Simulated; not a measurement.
# Charge state 0 of Cu_Al in AlN (F-43m), part 2 of 2

How does the lattice of AlN (F-43m) respond to Cu_Al at charge 0, and which states lie at the filling edge? The model is a cell of 54 host atoms with 1 Al taken out and 1 Cu put in.

Plane-wave PAW DFT, r2SCAN; relaxation and single points of a defect supercell.

So far: Set-up; Geometry, r2SCAN.

### Step 2. Geometry, r2SCAN (continued)

Level of this step: plane-wave PAW DFT, r2SCAN; relaxation of all atoms of a defect supercell; PAW set soft_1.

Relaxation path:

```
step  energy less that of the first step (eV)  largest force component (eV/Å)
   1                                   0.0000                          1.9654
   2                                  -1.2155                          1.0131
   3                                  -1.5816                          1.0847
   4                                  -1.6971                          0.2003
   5                                  -1.6659                          0.3380
   6                                  -1.7130                          0.0286
   7                                  -1.7134                          0.0134
   8                                  -1.7134                          0.0074
   9                                  -1.7135                          0.0077
  10                                  -1.7137                          0.0243
  11                                  -1.5083                          0.9193
  12                                  -1.7138                          0.0259
  13                                  -1.6472                          0.3998
  14                                  -1.6994                          0.2596
  15                                  -1.7142                          0.0226
  16                                  -1.7145                          0.0310
  17                                  -1.7129                          0.1073
  18                                  -1.7148                          0.0059
  19                                  -1.7148                          0.0049
```

Relaxation steps 5, 11, 13, 14, 17 were tried and not accepted.

The atoms that moved most (Å, from the sites as typed, ahead of the random displacement, the mean shift of all atoms taken out):

```
atom      dx      dy      dz  length
 N36   0.037   0.075   0.075   0.112
 N18   0.016  -0.076  -0.075   0.108
 N30  -0.033   0.050  -0.063   0.087
 N34  -0.033  -0.063   0.050   0.087
Al17  -0.027  -0.023  -0.023   0.042
Cu35   0.038   0.006   0.006   0.039
Al21   0.021  -0.009   0.009   0.024
Al25   0.021   0.009  -0.009   0.024
```

The largest force component ends at 0.0049 eV/Å, within the tolerance of 0.02 eV/Å. The energy fell by 1.71 eV, counted from the randomly displaced start.

Neighbours of Cu35 at the end:

```
atom  distance (Å)
 N36         1.973
 N18         1.975
 N34         1.998
 N30         1.998
Al23         3.054
Al31         3.054
Al13         3.066
 Al5         3.066
Al53         3.096
Al21         3.102
Al25         3.102
Al47         3.105
Al51         3.105
```

### Step 3. Single point

Defect states can disperse in a cell of this size, so the energy is taken again at a 2×2×2 shifted mesh, on the relaxed structure. This run also reports how far each state near the gap is spread.

The sampling is now a 2×2×2 shifted mesh.

q0.point/input.yaml reads:

```yaml
crystal:
  checkpoint: "../q0.relax_smeared.run"
  host: checkpoint
basis:
  ecutwfc: 500
  xc_grid: 2
hamiltonian:
  xc: r2scan
  pseudopotentials: { kind: paw, paw: { folder: soft_1 } }
kpoints:
  mp_grid: { grid: [2, 2, 2], shift: [0.5, 0.5, 0.5] }
scf:
  occupations: { method: fermi_dirac, width: 0.01 }
  max_iter: 60
output:
  forces: true
  eigenvalues: true
  charged_corrections:
    epsilon: 4.64
    static_epsilon: 8.51
    defect_position: [0.333333, 0.666667, 0.666667]
  eigenstates: { localisation: true }
  populations: true
  band_densities: [{ bands: [v1, v1] }, { bands: [c1, c1] }]
  write_density: true
  write_potential: true
  volumetric_format: npy
checkpoint:
  read: "../q0.relax_smeared.run"
  write: "../q0.point.run"
  compress: false
  write_wavefunctions: false
  write_every: 100000
```

The run is started by

```console
$ dft run input.yaml --threads 4 --pin off --max-ram 7536MiB --backend cpu --events-out ev --progress --plain --runs-dir out
```

Numbers of over 12 decimals in the logs are rounded to 6 here.

Log:

```text
[...]
crystal.checkpoint: the structure is that of <dir>, a `relax` run, at its step 19: its result, under r2scan at a charge of 0 e; 54 atoms read, 0 with a starting moment; crystal.structure_sha256 for this input is
[...]
Crystal: 54 atoms, lattice volume = 563.102 Å³
Basis set: ecut = 500 eV, 14331 PW (Γ), exchange–correlation on 144×144×144 points (8 copies of the dense FFT grid, shifted against one another)
Bands: 170, of which v1, the nominal top of the filled ones, is band 116 counted from 1 (115 counted from 0)
Symmetry: 1 space group operations
[...]
k-points: 4 of 8 (time reversal used)
[...]
Stability of the state it starts from, as read at its close in the unpolarized treatment: not read negative (Ritz values of 1 − χ₀K, real part plus size of imaginary part, from 1.2 to 1.3, by its mixing steps under no symmetry)
[...]
SCF iter  12: F=-31152.025337 eV  HF=-31152.025337 eV  |F-HF|=5.33e-8  |Δ(HF+E_count)|=   3.42e-8  Δρ=4.12e-6  dr2=8.57e-8  dr2_τ=3.32e-9  ethr=4.31e-11  ⟨swp⟩=18.2  Hψ=5325  notcnv=0
SCF 1 converged in 12 iterations: F = -31152.025337 eV  dr2 = 8.57e-8
[...]
SCF converged after 12 iterations
Free energy (F): -31152.025337 eV
[...]
Internal energy: -31152.016822 eV  (E = F + TS)
E sigma→0 (E₀):  -31152.021079 eV
Entropy (-TS):   -0.008514 eV (-0.158 meV/atom)
Fermi energy:    7.703621 eV
[...]
--- Forces (eV/Å), atoms counted from 1 ---
  atom   1  Al     0.04331300     0.03292416     0.03092413
  atom   2  N     -0.05432821    -0.03982553    -0.04003544
  [... 10 atoms left out ...]
  atom  13  Al     0.01579915    -0.07281658     0.04033767
  [... 4 atoms left out ...]
  atom  18  N      0.01614842     0.08449282     0.08348614
  [... 10 atoms left out ...]
  atom  29  Al     0.07081966     0.00409273     0.05386197
  atom  30  N      0.06978793     0.01920270     0.07329431
  atom  31  Al     0.09188957     0.06927065    -0.08030925
  [... 2 atoms left out ...]
  atom  34  N      0.06770795     0.07116460     0.02144349
  atom  35  Cu    -0.06397817    -0.08423322    -0.08542688
  atom  36  N     -0.09809917    -0.06748836    -0.06672650
  [... 10 atoms left out ...]
  atom  47  Al     0.01661287     0.03965202    -0.03489442
  [... 3 atoms left out ...]
  atom  51  Al     0.01899279    -0.03591493     0.04111388
  [... 3 atoms left out ...]
  max |Σ_I F_I| component: 1.10e-2 eV/Å
--- Band table (eV) ---
[...]
[... further k-points left out ...]
--- Löwdin populations: 54 sites ---
  site symbol       q [e]
     0     Al      1.8886
     1      N      6.0467
  [... 10 atoms left out ...]
    12     Al      1.9116
  [... 4 atoms left out ...]
    17      N      5.9908
  [... 10 atoms left out ...]
    28     Al      1.9001
    29      N      5.9827
    30     Al      1.9092
  [... 2 atoms left out ...]
    33      N      5.9827
    34     Cu     17.8066
    35      N      6.0644
  [... 10 atoms left out ...]
    46     Al      1.9080
  [... 3 atoms left out ...]
    50     Al      1.9081
  [... 3 atoms left out ...]
  spilling = 0.007787 (of n_electrons = 232.000000)
--- Band densities, each state counted as filled ---
  window                                       electrons  max residual (eV)  cut levels
  bands: [v1, v1]                               2.000000             2.2e-7           0
  bands: [c1, c1]                               2.000000             1.1e-5           0
```

It took 45 s on 4 threads of Arm Neoverse V2, shared host; peak memory 2.6 GiB.

Under r2SCAN at a 2×2×2 shifted mesh the largest force component on this structure is 0.11 eV/Å, so it isn't at rest in these settings.

States next to the filling edge at the first k-point, on the run's own zero (eigenstates.tsv). The participation number counts the atoms that a state is spread over, of 54; bands count from 0.

```
spin  band  energy (eV)  occupation  participation  largest share on  share
both   109        6.424        2.00           29.5               N24   0.06
both   110        6.608        2.00           19.7              Cu35   0.14
both   111        6.629        2.00           19.3              Cu35   0.16
both   112        6.668        2.00           27.8               N38   0.05
both   113        6.674        2.00           28.8               N36   0.06
both   114        7.597        2.00            4.5              Cu35   0.38
both   115        7.756        0.01            5.2              Cu35   0.33
both   116        7.787        0.00            5.4              Cu35   0.33
both   117       11.986        0.00           49.2               Al9   0.03
both   118       12.036        0.00           49.3              Al27   0.03
both   119       12.048        0.00           49.1               Al9   0.03
```

Löwdin populations of the atoms near the centre, and their excess over far atoms of the same element, which can also hold differences between inequivalent host sites (the log counts sites from 0):

```
atom  distance from the centre (Å)  electrons  excess
Cu35                          0.04     17.807       -
 N30                          1.97      5.983  -0.061
 N34                          1.98      5.983  -0.061
 N18                          1.99      5.991  -0.052
 N36                          2.00      6.064   0.021
Al47                          3.08      1.908   0.021
Al31                          3.08      1.909   0.022
Al51                          3.08      1.908   0.021
```

Electrostatic potential energy in the ac plane at fractional y = 0.667, through the centre, with atoms of Al and Cu within 0.45 Å of it. With pseudopotentials it is smooth inside the atoms' cores, unlike the true potential.

Ten even steps from '0' (-9 eV) to '9' (16 eV), each cell a mean:
```
86146741694157622782267513
11036764121146762110267752
43356777532467776433467776
65567777775567777765677777
64247755675236655663256555
34225510036324411244135311
32456500002655314423555225
93267610000377516961466229
85147750000167632772267514
22046775100167763121257641
32356777643567776433467765
65567777776677777765577777
65236654565457644663256555
34214521135335411244135311
32445413522555314423455214
94257514982366516961466328
86146641683157632772267514
22036763121157763110267651
42356776532467776533467776
66567777765567777765677777
65236655564146655663256545
24214520134125410244135301
31445512422555314413555215
94257614982366417961476328
```
Columns run along a (9.3 Å; values clipped at the 3rd and 97th percentile), rows up along c (9.3 Å). Atoms in or near the plane, at fractional coordinates: Al at (0.00, 0.00), Al at (0.00, 0.33), Al at (0.00, 0.66), Al at (0.34, 0.00), Al at (0.33, 0.33), Cu at (0.33, 0.67), Al at (0.67, 0.00), Al at (0.67, 0.33), Al at (0.67, 0.67).

Valence density in the ac plane at fractional y = 0.667, through the centre, with atoms of Al and Cu within 0.45 Å of it. It is the smooth field of the valence electrons, not physical close to the nuclei.

Ten steps, logarithmic in the rise over the least value, from '_' (0 e/Å³) to '@' (46 e/Å³), each cell a mean:
```
____________________________________________________
____________________________________________________
......____________......____________....____________
........__________....::..__________..::....________
..::::::..________....::::..________..::::::..______
..::::::....::----....::::::..______..::::::....____
__....::....--**##**::........________..::::....____
______......::**@@@@++........__________......______
____________..==##%%**::____________________________
______________..--====::____________________________
......____________......____________......__________
....::..__________........__________..::....________
..::::::..________....::....________..::::::..______
__..::::::..______....::::....______..::::::....____
__....::::..________....::....________..::::....____
______......__________........__________......______
____________________________________________________
____________________________________________________
......____________......____________....____________
....::..__________..::....__________..::....________
..::::::..________..::::::..________..::::::..______
__..::::::..______..::::::::..______..::::::....____
__....::::..________....::....________..::::....____
______......__________........__________......______
```
Columns run along a (9.3 Å), rows up along c (9.3 Å). Atoms in or near the plane, at fractional coordinates: Al at (0.00, 0.00), Al at (0.00, 0.33), Al at (0.00, 0.66), Al at (0.34, 0.00), Al at (0.33, 0.33), Cu at (0.33, 0.67), Al at (0.67, 0.00), Al at (0.67, 0.33), Al at (0.67, 0.67).

### Step 4. What came out

* charge: 0
* total moment: none, the run has no spin polarisation
* energy over the lowest state of this charge, uncorrected: 0.36 eV
* energy gained in the first finished relaxation of this state as set up: 1.71 eV, from the randomly displaced start
* largest displacement from the ideal sites: 0.11 Å
* neighbours of Cu35: N 1.97, N 1.97, N 2.00, N 2.00, Al 3.05, Al 3.05, Al 3.07, Al 3.07, Al 3.10, Al 3.10, Al 3.10, Al 3.10, Al 3.10 Å
* move of Cu35 off its site: 0.04 Å
* states at the filling edge: filled in part

In words: At charge 0 the cell relaxes by 1.71 eV from its start (a figure that depends in part on that start) in its first finished relaxation; after the last one (r2SCAN) atoms stand up to 0.11 Å from the ideal sites. place-levels (r2SCAN) holds charge 0 at 2 μB (lowest) and 0 μB (0.36 eV over the lowest), and puts (+1/0) at 0.57 eV and (0/−1) at 1.61 eV above the valence top, with a gap of 3.92 eV. Another run of this charge, with another spin or start, lies 0.36 eV lower under r2SCAN at a 2×2×2 shifted mesh, so this is not the ground state. The energy fell by 1.715 eV from the randomly displaced start; against the sites as typed, N36 ends farthest off, by 0.11 Å, once the mean shift is taken out. Under r2SCAN at a 2×2×2 shifted mesh, some levels at the filling edge are filled in part, under a smearing of 0.01 eV. Fixed occupations did not converge here, and a width of 0.01 eV did. What this leaves open: r2SCAN makes the gap too small and tends to spread out bound carriers; force components of up to 0.11 eV/Å remain in a run at the final settings.

[Logs are printed without paths, hosts, clocks, repeated set-up lines and the standing remarks that a program may print on its own settings, such as how far it seeks lower states.]

[Hosts, paths, dates, database ids (printed as entryN), source tags and the programs' standing remarks are cut or masked in the printed files.]

[A defect's name tells the site on which it was built; relaxed atoms can leave that site.]

[For some hosts the program warned that the k-mesh of the response run may be too coarse for force constants and the static dielectric constant; such warnings are not shown here.]
